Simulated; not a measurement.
# How CaS (Oldhamite, Fm-3m) expands on warming

Wanted: α(T), C_P(T) and B(T) of CaS (Oldhamite) in the quasi-harmonic approximation.

Measurements to reproduce:
- heat capacity C_P per formula unit 47.4 J/mol/K near room temperature (given in “High-Throughput Prediction of Finite-Temperature Properties using the Quasi-Harmonic Approximation”, 2016, arXiv:1603.06924)

Method: DFT LDA, scalar-relativistic, plane waves, PAW.

This is a report of a sequence of runs, with most program output left out.

The database entry behind the starting cell differs from later determinations by our own check (0.1 to 0.3 % short, probably kX units), so it need not match the best structure at ambient conditions.

## (1) The starting structure

The structure is cubic, space group Fm-3m (No. 225). The conventional cell has a = 5.686 Å, b = 5.686 Å, c = 5.686 Å, α = 90.00°, β = 90.00°, γ = 90.00°. Ca has 6 S at 2.84 Å nearest. Nearest to S lie 6 Ca at 2.84 Å. Farther neighbours and most contacts between anions are not listed.

As a file:

```cif
data_structure
_symmetry_space_group_name_H-M 'P 1'
_symmetry_Int_Tables_number 1
_cell_length_a 4.0206
_cell_length_b 4.0206
_cell_length_c 4.0206
_cell_angle_alpha 60.000
_cell_angle_beta 60.000
_cell_angle_gamma 60.000
_cell_volume 45.96
loop_
_atom_site_label
_atom_site_type_symbol
_atom_site_fract_x
_atom_site_fract_y
_atom_site_fract_z
_atom_site_occupancy
Ca1 Ca 0.00000 0.00000 0.00000 1
S2 S 0.50000 0.50000 0.50000 1
```

## (2) Probe on a coarse mesh

A cheap single point shows whether the cell is a metal or an insulator and how far it is from rest; that sets the k-mesh and the occupations of what follows.

The input, input.yaml:

```yaml
crystal:
  lattice:
    - [0.0, 2.843, 2.843]
    - [2.843, 0.0, 2.843]
    - [2.843, 2.843, 0.0]
  atoms:
    - { symbol: Ca, position: [0.0, 0.0, 0.0] }
    - { symbol: S, position: [0.5, 0.5, 0.5] }
kpoints:
  mp_grid: { grid: [6, 6, 6] }
hamiltonian:
  xc: lda
scf:
  occupations: { method: gaussian, width: 0.1 }
output:
  forces: true
  stress: true
  eigenvalues: true
```

Run with:

```sh
$ dft run input.yaml --threads 4 --pin off --max-ram 16384MiB --backend cpu --events-out ev --progress --plain --runs-dir out
```

Wall time 1.3 s (4 threads of Intel Xeon Platinum 8488C (Sapphire Rapids), shared host); peak memory 0.33 GiB.

This step gave:

- pressure: -3.832 GPa
- gap on the k-mesh: 2.139 eV
- volume per atom: 22.98 Å³

The start is under -3.8 GPa at this level and looks like an insulator or semiconductor on this mesh.

## (3) Relaxation

Phonons are second derivatives about a minimum, so cell and atoms are relaxed first, inside the symmetry of the start.

input.yaml, the sections that differ from step 2:

```yaml
kpoints:
  mp_grid: { grid: [8, 8, 8] }
scf:
  occupations: { method: gaussian, width: 0.02 }
output:
  forces: true
  stress: true
  eigenvalues: true
  write_density: true
  write_potential: true
  elf: true
  volumetric_format: npy
relax:
  adjacent_minimum: "off"
  f_tol: 0.005
  max_steps: 80
  cell: { stress_tol: 0.05 }
# crystal, hamiltonian: as in step 2
```

The job ended after 1.4 s (4 threads; peak memory 0.38 GiB; 4.3 s of CPU time).

Step by step:

```
step  energy less that of the first step (eV)  largest force component (eV/Å)  pressure (GPa)  volume (Å³)
   1                                   0.0000                          0.0000           -3.84        45.96
   2                                  -0.0236                          0.0000            2.76        41.47
   3                                  -0.0366                          0.0000           -0.26        43.23
   4                                  -0.0368                          0.0000           -0.02        43.07
  5*                                  -0.0367                          0.0000           -0.02        43.07
```

Relaxation steps marked * repeat the geometry before them on a plane-wave basis chosen anew for their cell, so energy and pressure can jump there.

The run keeps the 48 symmetry operations that it works with, so distortions that break them were not tested.

```
conventional cell, symmetrised  before  after  change
                         a (Å)   5.686  5.564  -2.1 %
                         b (Å)   5.686  5.564  -2.1 %
                         c (Å)   5.686  5.564  -2.1 %
              volume (Å³/atom)   22.98  21.54  -6.3 %
```

Final coordinates:

```cif
data_structure
_symmetry_space_group_name_H-M 'P 1'
_symmetry_Int_Tables_number 1
_cell_length_a 3.9347
_cell_length_b 3.9347
_cell_length_c 3.9347
_cell_angle_alpha 60.000
_cell_angle_beta 60.000
_cell_angle_gamma 60.000
_cell_volume 43.07
loop_
_atom_site_label
_atom_site_type_symbol
_atom_site_fract_x
_atom_site_fract_y
_atom_site_fract_z
_atom_site_occupancy
Ca1 Ca 0.00000 0.00000 0.00000 1
S2 S 0.50000 0.50000 0.50000 1
```

Numbers from this step:

```
pressure          : -0.01611 GPa
gap on the k-mesh : 1.974 eV
volume per atom   : 21.54 Å³
```

ELF in the ac plane of the conventional cell at fractional y = 0.000, with atoms of Ca and S within 0.2 Å of it. It is the smooth field of the valence electrons, not physical close to the nuclei.

Ten even steps from '_' (0.05) to '@' (0.84), each cell a mean:
```
@@@@++..##@@##::++@@@@----%%@@
@@##::__**@@@@@@@@@@%%::..++%%
--..____==##@@@@@@%%**..__..--
----::__..::--------..__..::--
@@@@##--____..--::____..**%%@@
@@@@@@**__::##@@%%++__--%%@@@@
--##@@**..**@@@@@@%%::--@@@@++
__**@@##..##@@@@@@@@----@@@@::
**@@@@**..++@@@@@@##..--@@@@##
@@@@@@++__..++##**::__::##@@@@
##**++::____......____..==**##
....____::++**##****--______..
**==..__++@@@@@@@@@@##::__::++
@@@@==..**@@@@**##@@@@--..##@@
@@@@**..##@@**__--@@@@----@@@@
```
Columns run along a (5.6 Å), rows up along c (5.6 Å), edges of the conventional cell, whose origin can differ from the input's. Atoms in or near the plane, at fractional coordinates: Ca at (0.00, 0.00), Ca at (0.50, 0.50), S at (0.50, 0.00), S at (0.00, 0.50).

Valence density in the ac plane of the conventional cell at fractional y = 0.000, with atoms of Ca and S within 0.2 Å of it. It is the smooth field of the valence electrons, not physical close to the nuclei.

Ten even steps from '0' (0.1 e/Å³) to '9' (6.5 e/Å³), each cell a mean:
```
841001101100027
310000111000012
000000000000000
000000000000000
000000000000000
110000132000001
111001486200011
011001698300010
110000364100011
100000011000001
000000000000000
000000000000000
100000011000001
530000111100014
951001101100038
```
Columns run along a (5.6 Å), rows up along c (5.6 Å), edges of the conventional cell, whose origin can differ from the input's. Atoms in or near the plane, at fractional coordinates: Ca at (0.00, 0.00), Ca at (0.50, 0.50), S at (0.50, 0.00), S at (0.00, 0.50).

Electrostatic potential energy in the ac plane of the conventional cell at fractional y = 0.000, with atoms of Ca and S within 0.2 Å of it. With pseudopotentials it is smooth inside the atoms' cores, unlike the true potential.

Ten even steps from '_' (-56 eV) to '@' (10 eV), each cell a mean:
```
__::##@@@@##======++@@@@%%==__
==**%%@@@@@@**++++%%@@@@@@##==
%%%%@@@@@@@@@@%%@@@@@@@@@@@@%%
@@@@@@@@@@@@@@@@@@@@@@@@@@@@@@
%%@@@@@@@@@@%%%%%%@@@@@@@@@@@@
++##@@@@@@%%**==++##@@@@@@%%++
====##@@@@##::__..++%%@@@@++==
++==##@@@@**..____==%%@@%%++==
==++%%@@@@##==..::**%%@@@@**==
##%%@@@@@@%%##**##%%@@@@@@@@##
@@@@@@@@@@@@@@@@@@@@@@@@@@@@@@
@@@@@@@@@@@@@@@@@@@@@@@@@@@@@@
**##@@@@@@@@%%####@@@@@@@@%%##
::==##@@@@%%++====##@@@@%%**::
__::**@@@@##==++==++%%@@%%==__
```
Columns run along a (5.6 Å; values clipped at the 3rd and 97th percentile), rows up along c (5.6 Å), edges of the conventional cell, whose origin can differ from the input's. Atoms in or near the plane, at fractional coordinates: Ca at (0.00, 0.00), Ca at (0.50, 0.50), S at (0.50, 0.00), S at (0.00, 0.50).

The relaxation ends with a pressure of -0.02 GPa.

## (4) Relaxing to small residual forces and stress

The thresholds are tightened for a last relaxation ahead of the phonons, and where mesh or smearing change with them the cell follows.

The input, input.yaml:

```yaml
crystal:
  lattice:
    - [0.0, 2.7822386411, 2.7822386411]
    - [2.7822386411, 0.0, 2.7822386411]
    - [2.7822386411, 2.7822386411, 0.0]
  atoms:
    - { symbol: Ca, position: [0.0, 0.0, 0.0] }
    - { symbol: S, position: [0.5, 0.5, 0.5] }
kpoints:
  mp_grid: { grid: [8, 8, 8] }
hamiltonian:
  xc: lda
scf:
  occupations: { method: fixed }
output:
  forces: true
  stress: true
  eigenvalues: true
relax:
  adjacent_minimum: "off"
  f_tol: 0.001
  max_steps: 60
  cell: { stress_tol: 0.01 }
```

Elapsed: 1.8 s, on 4 threads; peak memory 0.36 GiB; 3.3 s of CPU time.

Little changed from the start: no atom moved by 0.005 Å and no cell edge by 0.1 %.

Numbers from this step:

| Item | Value |
| --- | --- |
| pressure | 0.009718 GPa |
| gap on the k-mesh | 1.973 eV |
| volume per atom | 21.53 Å³ |

The residual pressure is 0.0097 GPa, small enough for phonons.

## (5) Relaxing at another setting

The functional, the potentials or the cutoff change, so the crystal is relaxed again at the new setting.

input.yaml, the sections that differ from step 4:

```yaml
crystal:
  lattice:
    - [0.0, 2.7818840338, 2.7818840338]
    - [2.7818840338, 0.0, 2.7818840338]
    - [2.7818840338, 2.7818840338, 0.0]
  atoms:
    - { symbol: Ca, position: [0.0, 0.0, 0.0] }
    - { symbol: S, position: [0.5, 0.5, 0.5] }
basis:
  ecutwfc: 550.0
# kpoints, hamiltonian, scf, output, relax: as in step 4
```

Run time: 1.8 s. Hardware: 4 threads; peak memory 0.38 GiB; 3.4 s of CPU time.

Little changed from the start: no atom moved by 0.005 Å and no cell edge by 0.1 %.

This step gave:

```yaml
pressure: 0.008851 GPa
```

The residual pressure is 0.0089 GPa, small enough for phonons.

## (6) The quasi-harmonic study, cutoff 550 eV, k-mesh 8×8×8

Thermal expansion follows from how the free energy of the vibrations (and of the electrons in a metal) changes with strain, so the program makes strained cells, their phonons and a fit in one run.

input.yaml, the sections that differ from step 5:

```yaml
output:
  eigenvalues: true
phonons:
  method: dfpt
  qmesh: [4, 4, 4]
  temperatures: { t_max: 800.0, t_step: 50 }
  thermal_expansion: {}
# crystal, kpoints, hamiltonian, scf, basis: as in step 5
# relax: removed
```

Elapsed: 4.6 min, on 4 threads; peak memory 1.2 GiB.

This step gave:

- pressure: 0.008856 GPa
- volume expansion coefficient at 298 K: 39.84 1e-6/K
- C_P at 298 K: 23.31 J/mol-atom/K
- entropy at 298 K: 27.60 J/mol-atom/K
- isothermal bulk modulus at 298 K: 63.57 GPa
- Grüneisen parameter at 298 K: 1.453
- volume at 298 K: 21.83 Å³/atom
- principal linear expansion coefficients at 298 K: 13.28, 13.28, 13.28 1e-6/K

Strained cells of the study; zero-point energy where phonons were solved; the pressures are stresses at a fixed cutoff and can carry an offset from the finite basis. Expansion cells, by row:

```
cell  |a| (Å)  |b| (Å)  |c| (Å)  V (Å³/atom)  E - E_lowest (meV/atom)  pressure, compression positive (GPa)  gap (eV)  zero-point energy (meV/atom)
   1    3.934    3.934    3.934        21.53                        0                                 0.003     1.973                             -
   2    3.966    3.966    3.966        22.05                    2.524                                -1.535     2.038                             -
   3    3.903    3.903    3.903        21.02                     2.67                                 1.702     1.904                             -
   4    3.935    3.935    3.935        21.54                        0                                 -0.02     1.974                         38.66
   5    3.954    3.954    3.954        21.86                    1.034                                -0.999     2.015                         37.78
   6    3.977    3.977    3.977        22.24                    4.672                                -2.056      2.06                         36.78
   7    3.999    3.999    3.999         22.6                    10.35                                -2.973     2.101                         35.84
   8    3.896    3.896    3.896         20.9                    4.099                                 2.131     1.887                             -
   9    3.915    3.915    3.915        21.22                        1                                 1.023     1.932                             -
  10    4.031    4.031    4.031        23.15                    22.64                                -4.218     2.157                             -
```

Quasi-harmonic; a, b, c are the run's own cell vectors. Expansion, by row:

```
T (K)  a (Å)  b (Å)  c (Å)  alpha (deg)  beta (deg)  gamma (deg)  cell volume (Å³/cell)  alpha_a (1e-6/K)  alpha_b (1e-6/K)  alpha_c (1e-6/K)  alpha_V (1e-6/K)  C_P (J/mol-atom/K)  C_V (J/mol-atom/K)  S (J/mol-atom/K)  B_T (GPa)  B_S (GPa)  Grueneisen  extrapolation  fit error (1e-6/K)
    0  3.943  3.943  3.943           60          60           60                  43.34                 0                 0                 0                 0                   0                   0                 0      66.39      66.39           -              0                   0
   50  3.943  3.943  3.943           60          60           60                  43.35              1.55              1.55              1.55              4.65               3.687               3.686             1.227      66.35      66.37       1.093              0                   0
  100  3.944  3.944  3.944           60          60           60                  43.37              6.66              6.66              6.66             19.98               12.87               12.83             6.731      66.01      66.19       1.342              0                   0
  150  3.945  3.945  3.945           60          60           60                  43.43               9.9               9.9               9.9             29.69                18.2               18.09             13.08      65.47      65.88       1.405              0                   0
  200  3.948  3.948  3.948           60          60           60                   43.5             11.62             11.62             11.62             34.86               20.91               20.71             18.73      64.85       65.5        1.43              0                0.01
  250   3.95   3.95   3.95           60          60           60                  43.58             12.63             12.63             12.63             37.89               22.42               22.11             23.57      64.21      65.09       1.444              0                0.01
298.1  3.952  3.952  3.952           60          60           60                  43.66             13.28             13.28             13.28             39.84               23.31               22.91              27.6      63.57      64.67       1.453              0                0.01
  300  3.953  3.953  3.953           60          60           60                  43.66              13.3              13.3              13.3              39.9               23.34               22.94             27.75      63.55      64.65       1.453              0                0.01
  350  3.955  3.955  3.955           60          60           60                  43.75             13.79             13.79             13.79             41.37               23.95               23.45             31.39      62.87      64.21       1.461              0                0.01
  400  3.958  3.958  3.958           60          60           60                  43.84             14.18             14.18             14.18             42.55               24.39                23.8             34.62      62.19      63.75       1.468              0                0.01
  450  3.961  3.961  3.961           60          60           60                  43.94             14.52             14.52             14.52             43.56               24.73               24.04             37.52       61.5      63.28       1.475              0                0.01
  500  3.964  3.964  3.964           60          60           60                  44.04             14.82             14.82             14.82             44.47               25.01               24.21             40.14       60.8       62.8       1.481              0                0.01
  550  3.967  3.967  3.967           60          60           60                  44.13             15.11             15.11             15.11             45.33               25.24               24.34             42.53      60.09      62.32       1.487              0                0.01
  600   3.97   3.97   3.97           60          60           60                  44.24             15.38             15.38             15.38             46.14               25.45               24.44             44.74      59.37      61.82       1.493              0                0.01
  650  3.973  3.973  3.973           60          60           60                  44.34             15.65             15.65             15.65             46.95               25.64               24.51             46.78      58.64      61.33       1.499              0                0.01
  700  3.976  3.976  3.976           60          60           60                  44.44             15.92             15.92             15.92             47.75               25.81               24.57             48.69      57.91      60.82       1.506              0                0.01
  750  3.979  3.979  3.979           60          60           60                  44.55             16.18             16.18             16.18             48.55               25.98               24.62             50.47      57.17      60.31       1.512              0                0.02
  800  3.982  3.982  3.982           60          60           60                  44.66             16.46             16.46             16.46             49.37               26.14               24.66             52.16      56.41       59.8       1.519              0                0.03
```

Expansion coefficient against temperature; values in 1e-6/K:

```
temperature (K)  volume  principal 1
              0       0            0
             50    4.65         1.55
            100    20.0         6.66
            150    29.7          9.9
            200    34.9         11.6
            250    37.9         12.6
            298    39.8         13.3
            300    39.9         13.3
            350    41.4         13.8
            400    42.5         14.2
            450    43.6         14.5
            500    44.5         14.8
            550    45.3         15.1
            600    46.1         15.4
            650    47.0         15.7
            700    47.8         15.9
            750    48.5         16.2
            800    49.4         16.5
```

At 298 K the volume expansion is 39.8 × 10⁻⁶/K and B_T is 63.6 GPa.

(Part 1 of 2 ends here.)

[Logs are printed without paths, hosts, clocks, repeated set-up lines and the standing remarks that a program may print on its own settings, such as how far it seeks lower states.]

[Hosts, paths, dates, database ids (printed as entryN), source tags and the programs' standing remarks are cut or masked in the printed files.]

[A step with changed settings may run another functional than the one named; its input shows which.]
